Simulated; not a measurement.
# LiVO2: parallel and opposed starts

Does LiVO2 prefer parallel or opposed moments?

Main program and level: unnamed code; PBEsol with U = 3.2 eV on V d; plane-wave spin-polarised DFT, collinear, default PAW files, self-consistent single point.

This is a report of a sequence of runs, with most program output left out.

In doubt: couplings from runs with rigid moments are approximate, which bears on exchange couplings and what follows from them.

## Step 1: Set-up

Symmetry: R-3m, No. 166, trigonal system. The conventional cell has a = 2.837 Å, b = 2.837 Å, c = 14.773 Å, α = 90.00°, β = 90.00°, γ = 120.00°. Li has 6 O at 2.12 Å nearest. V has 6 O at 1.98 Å nearest. O has 3 V at 1.98 Å and 3 Li at 2.12 Å nearest. Farther neighbours and most contacts between anions are not listed.

## Step 2: Run 1 (ferro +)

A self-consistent run from these starting moments shows which magnetic state they lead to.

All moments start parallel, the simplest order.

Input file input.yaml:

```yaml
crystal:
  lattice:
    - [1.41865, 0.8190579594, 4.9244666667]
    - [-1.41865, 0.8190579594, 4.9244666667]
    - [0.0, -1.6381159188, 4.9244666667]
  atoms:
    - { symbol: Li, position: [0.0, 0.0, 0.0] }
    - { symbol: V, position: [0.5, 0.5, 0.5], spin: 2.0 }
    - { symbol: O, position: [0.2418, 0.2418, 0.2418] }
    - { symbol: O, position: [0.7582, 0.7582, 0.7582] }
magnetization:
  spin_polarized: true
kpoints:
  mp_grid: { grid: [12, 12, 12] }
hamiltonian:
  xc: pbesol
  hubbard: { sites: [{ species: V, l: d, u_eff: 3.2 }] }
scf:
  occupations: { method: fermi_dirac, width: 0.05 }
checkpoint:
  write: ground.run
  compress: false
  write_wavefunctions: false
  write_every: 100000
```

Launch:

```
> dft run input.yaml --threads 2 --pin off --max-ram 5120MiB --backend cpu --events-out ev --progress --plain --runs-dir out
```

The job ended after 74 s (2 threads of Arm Neoverse V2, shared host; peak memory 1.8 GiB).

Site moment by atom:

| atom | site moment (μB) |
| --- | --- |
| Li1 | 0.00 |
| V2 | 1.50 |
| O3 | 0.02 |
| O4 | 0.02 |

The run ends ferromagnetic, with moments up to 1.50 μB.

## Step 3: Start 2: antiferro q=(1/2,1/2,1/2) +−

Wavevectors q are in fractions of the reciprocal vectors of the first cell as typed.

Opposed moments come next; the k mesh has the same density, so that energies compare.

The shells start from the occupation matrices of the lowest run so far, in the hope that the orders share one orbital state.

The cell is doubled to 8 atoms to hold this order.

Input file input.yaml:

```yaml
crystal:
  lattice:
    - [2.8373, 1.6381159188, 9.8489333334]
    - [0.0, 1.6381159188, 9.8489333334]
    - [1.41865, -0.8190579594, 9.8489333334]
  atoms:
    - { symbol: Li, position: [0.0, 0.0, 0.0] }
    - { symbol: Li, position: [0.5, 0.0, 0.0] }
    - { symbol: V, position: [0.75, 0.5, 0.5], spin: 2.0 }
    - { symbol: V, position: [0.25, 0.5, 0.5], spin: -2.0 }
    - { symbol: O, position: [0.8791, 0.2418, 0.2418] }
    - { symbol: O, position: [0.3791, 0.2418, 0.2418] }
    - { symbol: O, position: [0.6209, 0.7582, 0.7582] }
    - { symbol: O, position: [0.1209, 0.7582, 0.7582] }
magnetization:
  spin_polarized: true
kpoints:
  mp_grid: { grid: [6, 12, 12] }
hamiltonian:
  xc: pbesol
  hubbard:
    occupation_matrices:
      a1_more:
        matrix:
          - [0.1864, 0.0, 0.0, 0.0, 0.0]
          - [0.0, 0.5565, 0.0, 0.0, 0.3427]
          - [0.0, 0.0, 0.5565, 0.3427, 0.0]
          - [0.0, 0.0, 0.3427, 0.6889, 0.0]
          - [0.0, 0.3427, 0.0, 0.0, 0.6889]
      a1_less:
        matrix:
          - [0.1008, 0.0, 0.0, 0.0, 0.0]
          - [0.0, 0.1785, 0.0, 0.0, -0.0648]
          - [0.0, 0.0, 0.1785, -0.0648, 0.0]
          - [0.0, 0.0, -0.0648, 0.1382, 0.0]
          - [0.0, -0.0648, 0.0, 0.0, 0.1382]
    sites:
      - { site: 2, l: d, u_eff: 3.2, starting_ns: [{ spin: up, occupation_matrix: a1_more }, { spin: down, occupation_matrix: a1_less }] }
      - { site: 3, l: d, u_eff: 3.2, starting_ns: [{ spin: up, occupation_matrix: a1_less }, { spin: down, occupation_matrix: a1_more }] }
scf:
  occupations: { method: fermi_dirac, width: 0.05 }
  lower_state_search: "off"
checkpoint:
  write: ground.run
  compress: false
  write_wavefunctions: false
  write_every: 100000
```

It took 15 s on 2 threads; peak memory 0.66 GiB.

Site moment by atom:

| atom | site moment (μB) |
| --- | --- |
| Li1 | 0.00 |
| Li2 | 0.00 |
| V3 | 1.50 |
| V4 | -1.50 |
| O5 | -0.02 |
| O6 | 0.02 |
| O7 | -0.02 |
| O8 | 0.02 |

The run ends antiferromagnetic, with moments up to 1.50 μB, 0.290 meV an atom below the first run in free energy.

## Step 4: Run 3 (antiferro q=(0,0,1/2) +−)

The density is converged from the given moments; the state reached depends on that start.

To compare like with like, the orbital state of the lowest run so far is carried over.

This order needs a doubled cell of 8 atoms.

This run holds the same structure in another cell (a 10.380 → 5.190 Å, b 9.984 → 5.190 Å, c 9.984 → 10.380 Å, α 16.3 → 31.7°, β 15.9 → 31.7°, γ 15.9 → 31.7°).

Input file input.yaml:

```yaml
crystal:
  lattice:
    - [1.41865, 0.8190579594, 4.9244666667]
    - [-1.41865, 0.8190579594, 4.9244666667]
    - [0.0, -3.2762318376, 9.8489333334]
  atoms:
    - { symbol: Li, position: [0.0, 0.0, 0.0] }
    - { symbol: Li, position: [0.0, 0.0, 0.5] }
    - { symbol: V, position: [0.5, 0.5, 0.25], spin: 2.0 }
    - { symbol: V, position: [0.5, 0.5, 0.75], spin: -2.0 }
    - { symbol: O, position: [0.2418, 0.2418, 0.1209] }
    - { symbol: O, position: [0.2418, 0.2418, 0.6209] }
    - { symbol: O, position: [0.7582, 0.7582, 0.3791] }
    - { symbol: O, position: [0.7582, 0.7582, 0.8791] }
magnetization:
  spin_polarized: true
kpoints:
  mp_grid: { grid: [12, 12, 6] }
hamiltonian:
  xc: pbesol
  hubbard:
    occupation_matrices:
      a1_more:
        matrix:
          - [0.1864, 0.0, 0.0, 0.0, 0.0]
          - [0.0, 0.5564, 0.0, 0.0, 0.3426]
          - [0.0, 0.0, 0.5564, 0.3426, 0.0]
          - [0.0, 0.0, 0.3426, 0.6888, 0.0]
          - [0.0, 0.3426, 0.0, 0.0, 0.6888]
      a1_less:
        matrix:
          - [0.101, 0.0, 0.0, 0.0, 0.0]
          - [0.0, 0.1785, 0.0, 0.0, -0.0647]
          - [0.0, 0.0, 0.1785, -0.0647, 0.0]
          - [0.0, 0.0, -0.0647, 0.1384, 0.0]
          - [0.0, -0.0647, 0.0, 0.0, 0.1384]
    sites:
      - { site: 2, l: d, u_eff: 3.2, starting_ns: [{ spin: up, occupation_matrix: a1_more }, { spin: down, occupation_matrix: a1_less }] }
      - { site: 3, l: d, u_eff: 3.2, starting_ns: [{ spin: up, occupation_matrix: a1_less }, { spin: down, occupation_matrix: a1_more }] }
scf:
  occupations: { method: fermi_dirac, width: 0.05 }
  lower_state_search: "off"
checkpoint:
  write: ground.run
  compress: false
  write_wavefunctions: false
  write_every: 100000
```

The job ended after 33 s (2 threads; peak memory 1.1 GiB; 65 s of CPU time).

Site moment by atom:

| atom | site moment (μB) |
| --- | --- |
| Li1 | 0.00 |
| Li2 | 0.00 |
| V3 | 1.43 |
| V4 | -1.43 |
| O5 | 0.00 |
| O6 | 0.00 |
| O7 | 0.00 |
| O8 | 0.00 |

The run ends antiferromagnetic, with moments up to 1.43 μB, 16.1 meV an atom below the first run in free energy.

## Step 5: Start 4: antiferro q=(0,1/2,1/2) +−

To compare like with like, the orbital state of the lowest run so far is carried over.

This order needs a doubled cell of 8 atoms.

This run holds the same structure in another cell (b 5.190 → 10.380 Å, c 10.380 → 9.984 Å, α 31.7 → 15.9°, β 31.7 → 27.8°).

Input file input.yaml:

```yaml
crystal:
  lattice:
    - [1.41865, 0.8190579594, 4.9244666667]
    - [-2.8373, 1.6381159188, 9.8489333334]
    - [-1.41865, -0.8190579594, 9.8489333334]
  atoms:
    - { symbol: Li, position: [0.0, 0.0, 0.0] }
    - { symbol: Li, position: [0.0, 0.5, 0.0] }
    - { symbol: V, position: [0.5, 0.0, 0.5], spin: 2.0 }
    - { symbol: V, position: [0.5, 0.5, 0.5], spin: -2.0 }
    - { symbol: O, position: [0.2418, 0.0, 0.2418] }
    - { symbol: O, position: [0.2418, 0.5, 0.2418] }
    - { symbol: O, position: [0.7582, 0.0, 0.7582] }
    - { symbol: O, position: [0.7582, 0.5, 0.7582] }
magnetization:
  spin_polarized: true
kpoints:
  mp_grid: { grid: [12, 6, 12] }
hamiltonian:
  xc: pbesol
  hubbard:
    occupation_matrices:
      a1_more:
        matrix:
          - [0.2008, 0.0, 0.1006, 0.1412, 0.0]
          - [0.0, 0.5712, 0.0, 0.0, 0.3459]
          - [0.1006, 0.0, 0.5378, 0.3192, 0.0]
          - [0.1412, 0.0, 0.3192, 0.6444, 0.0]
          - [0.0, 0.3459, 0.0, 0.0, 0.6734]
      a1_less:
        matrix:
          - [0.1222, 0.0, 0.0087, -0.0033, 0.0]
          - [0.0, 0.201, 0.0, 0.0, -0.0627]
          - [0.0087, 0.0, 0.1812, -0.0632, 0.0]
          - [-0.0033, 0.0, -0.0632, 0.14, 0.0]
          - [0.0, -0.0627, 0.0, 0.0, 0.1389]
    sites:
      - { site: 2, l: d, u_eff: 3.2, starting_ns: [{ spin: up, occupation_matrix: a1_more }, { spin: down, occupation_matrix: a1_less }] }
      - { site: 3, l: d, u_eff: 3.2, starting_ns: [{ spin: up, occupation_matrix: a1_less }, { spin: down, occupation_matrix: a1_more }] }
scf:
  occupations: { method: fermi_dirac, width: 0.05 }
  lower_state_search: "off"
checkpoint:
  write: ground.run
  compress: false
  write_wavefunctions: false
  write_every: 100000
```

The job ended after 69 s (2 threads; peak memory 1.7 GiB).

The run ends antiferromagnetic, with moments up to 1.43 μB, 16.1 meV an atom below the first run in free energy.

## Step 6: Run 5 (antiferro q=(0,0,1/2) +−)

The same order again, its shells started from the orbital state of the lowest run.

Input file input.yaml:

```yaml
crystal:
  lattice:
    - [1.41865, 0.8190579594, 4.9244666667]
    - [-1.41865, 0.8190579594, 4.9244666667]
    - [0.0, -3.2762318376, 9.8489333334]
  atoms:
    - { symbol: Li, position: [0.0, 0.0, 0.0] }
    - { symbol: Li, position: [0.0, 0.0, 0.5] }
    - { symbol: V, position: [0.5, 0.5, 0.25], spin: 2.0 }
    - { symbol: V, position: [0.5, 0.5, 0.75], spin: -2.0 }
    - { symbol: O, position: [0.2418, 0.2418, 0.1209] }
    - { symbol: O, position: [0.2418, 0.2418, 0.6209] }
    - { symbol: O, position: [0.7582, 0.7582, 0.3791] }
    - { symbol: O, position: [0.7582, 0.7582, 0.8791] }
magnetization:
  spin_polarized: true
kpoints:
  mp_grid: { grid: [12, 12, 6] }
hamiltonian:
  xc: pbesol
  hubbard:
    occupation_matrices:
      a1_more:
        matrix:
          - [0.2009, -0.0871, -0.0502, -0.0704, -0.1221]
          - [-0.0871, 0.5462, -0.0145, -0.0115, 0.3259]
          - [-0.0502, -0.0145, 0.5629, 0.3392, -0.0115]
          - [-0.0704, -0.0115, 0.3392, 0.6662, -0.0125]
          - [-0.1221, 0.3259, -0.0115, -0.0125, 0.6516]
      a1_less:
        matrix:
          - [0.122, -0.0075, -0.0043, 0.0016, 0.0028]
          - [-0.0075, 0.1862, -0.0086, -0.0002, -0.0631]
          - [-0.0043, -0.0086, 0.1961, -0.0628, -0.0002]
          - [0.0016, -0.0002, -0.0628, 0.1391, 0.0005]
          - [0.0028, -0.0631, -0.0002, 0.0005, 0.1397]
    sites:
      - { site: 2, l: d, u_eff: 3.2, starting_ns: [{ spin: up, occupation_matrix: a1_more }, { spin: down, occupation_matrix: a1_less }] }
      - { site: 3, l: d, u_eff: 3.2, starting_ns: [{ spin: up, occupation_matrix: a1_less }, { spin: down, occupation_matrix: a1_more }] }
scf:
  occupations: { method: fermi_dirac, width: 0.05 }
  lower_state_search: "off"
checkpoint:
  write: ground.run
  compress: false
  write_wavefunctions: false
  write_every: 100000
```

Run time: 67 s. Hardware: 2 threads; peak memory 1.7 GiB.

The run ends antiferromagnetic, with moments up to 1.43 μB, 16.1 meV an atom below the first run in free energy.

It ends on the same state as the earlier run of this order.

## Step 7: Run 6 (antiferro q=(1/2,1/2,1/2) +−)

The same order again, its shells started from the orbital state of the lowest run.

input.yaml, the sections that differ from step 6:

```yaml
crystal:
  lattice:
    - [2.8373, 1.6381159188, 9.8489333334]
    - [0.0, 1.6381159188, 9.8489333334]
    - [1.41865, -0.8190579594, 9.8489333334]
  atoms:
    - { symbol: Li, position: [0.0, 0.0, 0.0] }
    - { symbol: Li, position: [0.5, 0.0, 0.0] }
    - { symbol: V, position: [0.75, 0.5, 0.5], spin: 2.0 }
    - { symbol: V, position: [0.25, 0.5, 0.5], spin: -2.0 }
    - { symbol: O, position: [0.8791, 0.2418, 0.2418] }
    - { symbol: O, position: [0.3791, 0.2418, 0.2418] }
    - { symbol: O, position: [0.6209, 0.7582, 0.7582] }
    - { symbol: O, position: [0.1209, 0.7582, 0.7582] }
kpoints:
  mp_grid: { grid: [6, 12, 12] }
# magnetization, hamiltonian, scf, checkpoint: as in step 6
```

The job ended after 58 s (2 threads; peak memory 1.7 GiB).

The run ends antiferromagnetic, with moments up to 1.50 μB, 0.290 meV an atom below the first run in free energy.

It ends on the same state as the earlier run of this order.

## Step 8: Order 7, typed as ferro +

An open shell under U can end in several orbital states, so this order is run again from the occupation matrices of the lowest run so far.

Input file input.yaml:

```yaml
crystal:
  lattice:
    - [1.41865, 0.8190579594, 4.9244666667]
    - [-1.41865, 0.8190579594, 4.9244666667]
    - [0.0, -1.6381159188, 4.9244666667]
  atoms:
    - { symbol: Li, position: [0.0, 0.0, 0.0] }
    - { symbol: V, position: [0.5, 0.5, 0.5], spin: 2.0 }
    - { symbol: O, position: [0.2418, 0.2418, 0.2418] }
    - { symbol: O, position: [0.7582, 0.7582, 0.7582] }
magnetization:
  spin_polarized: true
kpoints:
  mp_grid: { grid: [12, 12, 12] }
hamiltonian:
  xc: pbesol
  hubbard:
    occupation_matrices:
      a1_more:
        matrix:
          - [0.2009, -0.0871, -0.0502, -0.0704, -0.1221]
          - [-0.0871, 0.5462, -0.0145, -0.0115, 0.3259]
          - [-0.0502, -0.0145, 0.5629, 0.3392, -0.0115]
          - [-0.0704, -0.0115, 0.3392, 0.6662, -0.0125]
          - [-0.1221, 0.3259, -0.0115, -0.0125, 0.6516]
      a1_less:
        matrix:
          - [0.122, -0.0075, -0.0043, 0.0016, 0.0028]
          - [-0.0075, 0.1862, -0.0086, -0.0002, -0.0631]
          - [-0.0043, -0.0086, 0.1961, -0.0628, -0.0002]
          - [0.0016, -0.0002, -0.0628, 0.1391, 0.0005]
          - [0.0028, -0.0631, -0.0002, 0.0005, 0.1397]
    sites:
      - { site: 1, l: d, u_eff: 3.2, starting_ns: [{ spin: up, occupation_matrix: a1_more }, { spin: down, occupation_matrix: a1_less }] }
scf:
  occupations: { method: fermi_dirac, width: 0.05 }
  lower_state_search: "off"
checkpoint:
  write: ground.run
  compress: false
  write_wavefunctions: false
  write_every: 100000
```

Elapsed: 54 s, on 2 threads; peak memory 1.2 GiB.

The run ends ferromagnetic, with moments up to 1.50 μB.

It ends on the same state as the earlier run of this order.

## Step 9: The states side by side

Lowest of the starts tried; no proof of the ground state. Ranking, by row:

| typed order | final state | order kept | energy over the lowest (meV an atom) | energy (meV a magnetic atom) | largest moment (μB) | net moment (μB a cell) | atoms |
| --- | --- | --- | --- | --- | --- | --- | --- |
| antiferro q=(0,1/2,1/2) +- | antiferromagnetic | yes | 0 | 0 | 1.431 | 0 | 8 |
| antiferro q=(0,0,1/2) +- | antiferromagnetic | yes | 0.022 | 0.089 | 1.431 | 0 | 8 |
| antiferro q=(1/2,1/2,1/2) +- | antiferromagnetic | yes | 15.81 | 63.24 | 1.498 | 0 | 8 |
| ferro + | ferromagnetic | yes | 16.1 | 64.41 | 1.499 | 2 | 4 |

## Step 10: Check by the couplings

Couplings from a run on the lowest state (rigid moments), the nearest shells, then any above a tenth of the largest J:

| pair | distance (Å) | mean J (meV) | range within the shell (meV) |
| --- | --- | --- | --- |
| V–V | 2.84 | -4.88 | 12 |
| V–V | 4.91 | -0.360 | 0.27 |
| V–V | 5.19 | -0.0439 | 0.028 |
| V–V | 5.67 | -0.503 | 0.67 |
| V–V | 5.91 | -0.0205 | 0.0058 |
| V–V | 6.56 | -0.00584 | 0 |
| V–V | 7.51 | 0.00981 | 0.051 |
| V–V | 7.69 | -4.9e-4 | 0 |

With E = −Σ J e·e over ordered pairs, summed pair by pair out to 11.48 Å, the orders cost (meV a magnetic atom):

| typed order | self-consistent | from the couplings |
| --- | --- | --- |
| antiferro q=(0,1/2,1/2) +- | 0.0 | 0.0 |
| antiferro q=(0,0,1/2) +- | 0.1 | 48.1 |
| antiferro q=(1/2,1/2,1/2) +- | 63.2 | 73.6 |
| ferro + | 64.4 | 74.5 |

## Step 11: What came out

```
lowest state found                : antiferromagnetic (typed antiferro q=(0,1/2,1/2) +−)
largest site moment in that state : 1.43 μB
net moment a cell in that state   : 0 μB
next state                        : antiferromagnetic, 0.0891 meV a magnetic atom higher
```

What this shows: Of the runs that finished, the antiferromagnetic state from the start «antiferro q=(0,1/2,1/2) +−» lies lowest, with moments up to 1.43 μB, 0.089 meV a magnetic atom below the next, another antiferromagnetic state. The two lowest states lie so close that the mesh, the functional or spin–orbit coupling could swap them. The moments on V change by no more than 5 % between the orders, so they keep their size. The couplings rank the orders as the self-consistent runs do; the largest miss is 48.0 meV, on an order at 0.0891 meV.

**Limits.** Only 4 distinct end states were reached, which is no proof of the ground state: further patterns and wavevectors are not in the ranking. The cell is a database entry; whether it is the phase that this substance takes at low temperature was not checked, so the results belong to this structure alone. The program's own search for lower states was off in the run that this rests on.

[Logs and program files are shortened in this print: banners, set-up blocks, solver, clock and traceback lines can be left out without a mark of their own.]

[Logs are printed without paths, hosts, clocks, repeated set-up lines and the standing remarks that a program may print on its own settings, such as how far it seeks lower states.]

[Hosts, paths, dates, database ids (printed as entryN), source tags and the programs' standing remarks are cut or masked in the printed files.]

[Where a cell is said to come from a database of computed structures, the database is the Materials Project.]
